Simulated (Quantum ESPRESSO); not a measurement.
# CrTe2: which magnetic order is lowest, part 2 of 2

A self-consistent run ends on one state, which hangs on the start. Several orders of CrTe2 are started in Quantum ESPRESSO and their energies compared.

Quantum ESPRESSO 7.5; LDA; plane waves with GBRV 1.5 LDA potentials, no spin-orbit coupling.

So far, absolute magnetization (μB): step 2 (run 1 (ferro +)) 3.31.

## Step 4: Run 3 (antiferro q=(0,1/2,0) +−)

This order needs a doubled cell of 6 atoms.

pw.in reads:

```
&CONTROL
  calculation = 'scf'
  prefix = 'pwscf'
  outdir = './tmp'
  pseudo_dir = './pseudo'
  disk_io = 'nowf'
/
&SYSTEM
  ibrav = 0
  celldm(1) = 8
  nat = 6
  ntyp = 3
  ecutwfc = 40
  ecutrho = 280
  nbnd = 36
  occupations = 'smearing'
  smearing = 'fd'
  degauss = 0.00367493
  nspin = 2
  starting_magnetization(1) = 0.2143
  starting_magnetization(2) = -0.2143
  starting_magnetization(3) = 0
/
&ELECTRONS
  conv_thr = 1.2d-08
  electron_maxstep = 150
  mixing_beta = 0.3
/
ATOMIC_SPECIES
Cr1    51.9961 cr_lda_v1.5.uspp.F.UPF
Cr2    51.9961 cr_lda_v1.5.uspp.F.UPF
Te    127.6000 te_lda_v1.uspp.F.UPF
CELL_PARAMETERS alat
   0.9125628217029    0.0000000000000    0.0000000000000
  -0.9125628217265    1.5806051723159    0.0000000000000
   0.0000000000000    0.0000000000000    1.4644322082627
ATOMIC_POSITIONS crystal
Cr1     0.0000000000    0.0000000000    0.5000000000
Cr2     0.0000000000    0.5000000000    0.5000000000
Te      0.3333333300    0.3333333350    0.2521245300
Te      0.3333333300    0.8333333350    0.2521245300
Te      0.6666666700    0.1666666650    0.7478754700
Te      0.6666666700    0.6666666650    0.7478754700
K_POINTS automatic
6 3 6 0 0 0
```

On the command line:

```console
> OMP_NUM_THREADS=1 mpirun -n 4 pw.x -nk 4 -in pw.in > pw.out
```

The program printed:

```text
     [... lines left out ...]
Program PWSCF v.7.5 starts
     [... lines left out ...]
     number of atoms/cell      =            6
     [... lines left out ...]
     number of electrons       =        52.00
     number of Kohn-Sham states=           36
     kinetic-energy cutoff     =      40.0000  Ry
     charge density cutoff     =     280.0000  Ry
     scf convergence threshold =      1.2E-08
     [... lines left out ...]
      4 Sym. Ops., with inversion, found
     [... lines left out ...]
     number of k points=    40  Fermi-Dirac smearing, width (Ry)=  0.0037
     [... lines left out ...]
     iteration # 13     ecut=    40.00 Ry     beta= 0.30
     [... lines left out ...]
     Magnetic moment per site  (integrated on atomic sphere of radius R)
     atom   1 (R=0.264)  charge= 12.5103  magn=  2.5793
     atom   2 (R=0.264)  charge= 12.5103  magn= -2.5792
     atom   3 (R=0.264)  charge=  3.1622  magn=  0.0206
     atom   4 (R=0.264)  charge=  3.1622  magn= -0.0206
     atom   5 (R=0.264)  charge=  3.1622  magn= -0.0206
     atom   6 (R=0.264)  charge=  3.1622  magn=  0.0206
     [... lines left out ...]
     the Fermi energy is     7.1717 ev
!    total energy              =    -457.14097213 Ry
     estimated scf accuracy    <          7.1E-09 Ry
     smearing contrib. (-TS)   =      -0.00217372 Ry
     [... lines left out ...]
     total magnetization       =     0.00 Bohr mag/cell
     absolute magnetization    =     6.02 Bohr mag/cell
     convergence has been achieved in  13 iterations
```

It took 2 min on 4 MPI ranks of Arm Neoverse N1, shared host; peak memory 0.97 GiB; 8.1 min of CPU time.

Spin moment in the atom's sphere by atom:

| atom | spin moment in the atom's sphere (μB) |
| --- | --- |
| Cr1 | 2.58 |
| Cr2 | -2.58 |
| Te3 | 0.02 |
| Te4 | -0.02 |
| Te5 | -0.02 |
| Te6 | 0.02 |

This step gave:

```
smearing term TS       : 0.02957 eV
magnetization          : 0 μB
absolute magnetization : 6.018 μB
final state            : antiferromagnetic
```

## Step 5: Run 4 (no spin polarisation)

pw.in reads:

```
&CONTROL
  calculation = 'scf'
  prefix = 'pwscf'
  outdir = './tmp'
  pseudo_dir = './pseudo'
  disk_io = 'nowf'
/
&SYSTEM
  ibrav = 0
  celldm(1) = 8
  nat = 3
  ntyp = 2
  ecutwfc = 40
  ecutrho = 280
  nbnd = 20
  occupations = 'smearing'
  smearing = 'fd'
  degauss = 0.00367493
/
&ELECTRONS
  conv_thr = 6d-09
  electron_maxstep = 150
  mixing_beta = 0.3
/
ATOMIC_SPECIES
Cr     51.9961 cr_lda_v1.5.uspp.F.UPF
Te    127.6000 te_lda_v1.uspp.F.UPF
CELL_PARAMETERS alat
   0.9125628217029    0.0000000000000    0.0000000000000
  -0.4562814108632    0.7903025861580    0.0000000000000
   0.0000000000000    0.0000000000000    1.4644322082627
ATOMIC_POSITIONS crystal
Cr      0.0000000000    0.0000000000    0.5000000000
Te      0.3333333300    0.6666666700    0.2521245300
Te      0.6666666700    0.3333333300    0.7478754700
K_POINTS automatic
6 6 6 0 0 0
```

The program printed:

```text
     [... lines left out ...]
Program PWSCF v.7.5 starts
     [... lines left out ...]
     number of atoms/cell      =            3
     [... lines left out ...]
     number of electrons       =        26.00
     number of Kohn-Sham states=           20
     kinetic-energy cutoff     =      40.0000  Ry
     charge density cutoff     =     280.0000  Ry
     scf convergence threshold =      6.0E-09
     [... lines left out ...]
     12 Sym. Ops., with inversion, found
     [... lines left out ...]
     number of k points=    34  Fermi-Dirac smearing, width (Ry)=  0.0037
     [... lines left out ...]
     iteration # 13     ecut=    40.00 Ry     beta= 0.30
     [... lines left out ...]
     the Fermi energy is     7.3171 ev
!    total energy              =    -228.52555872 Ry
     estimated scf accuracy    <          3.4E-09 Ry
     smearing contrib. (-TS)   =      -0.00356232 Ry
     [... lines left out ...]
     convergence has been achieved in  13 iterations
```

It took 15 s on 4 MPI ranks; peak memory 0.39 GiB.

Read from the output:

| Property | Result |
| --- | --- |
| smearing term TS | 0.04847 eV |
| final state | non-magnetic (no spin polarisation) |

## Step 6: Ranking

An order is kept where moments of 0.15 μB or more survive with the typed signs; meshes match where a doubled cell samples the same k points as the first cell.

Orders:

| start | final state | typed order kept | energy over the lowest (meV a seeded atom) | largest site moment (μB) | net moment (μB a cell of the first run) | mesh matched | CPU time (s) |
| --- | --- | --- | --- | --- | --- | --- | --- |
| ferro + | ferromagnetic | yes | 0 | 2.638 | 2.405 | yes | 117.8 |
| antiferro q=(0,1/2,1/2) +- | antiferromagnetic | yes | 66.3 | 2.58 | 0 | yes | 530.2 |
| antiferro q=(0,1/2,0) +- | antiferromagnetic | yes | 62.4 | 2.579 | 0 | yes | 486 |
| no spin polarisation | non-magnetic | - | 673.7 | 0 | 0 | yes | 61.34 |

## Step 7: A Heisenberg model

E = −Σ J e·e over ordered pairs of unit vectors, so each pair counts twice. As many shells are taken as there are differences of energy, so the couplings are solved for and no residual tests the model; further shells are folded in, and shells whose pairs keep their relative signs in all orders cancel and are not probed. Couplings from the energies:

| pair | distance (Å) | neighbours an atom | J (meV) |
| --- | --- | --- | --- |
| Cr-Cr | 3.863 | 6 | 7.8 |
| Cr-Cr | 6.2 | 2 | 0.9755 |

## Step 8: Outcome

```yaml
lowest_state_found: ferromagnetic (from ferro +)
largest_site_moment: 2.64 μB
next_state_with_moments: antiferromagnetic, 62.4 meV a seeded atom higher
state_without_moments: 674 meV a seeded atom higher
j_of_the_weightiest_shell: 7.80 meV
```

**Reading.** Forming the moments gains more than four times the spread of the orders, as local moments do. The largest moment changes by 2.2 % between the kept orders, as for well localised moments. This is the lowest of 4 collinear or spinless starts, no proof of the ground state.

[Logs and program files are shortened in this print: banners, set-up blocks, solver, clock and traceback lines can be left out without a mark of their own.]

[Logs are printed without paths, hosts, clocks, repeated set-up lines and the standing remarks that a program may print on its own settings, such as how far it seeks lower states.]

[Hosts, paths, dates, database ids (printed as entryN), source tags and the programs' standing remarks are cut or masked in the printed files.]

[Where a cell is said to come from a database of computed structures, the database is the Materials Project.]
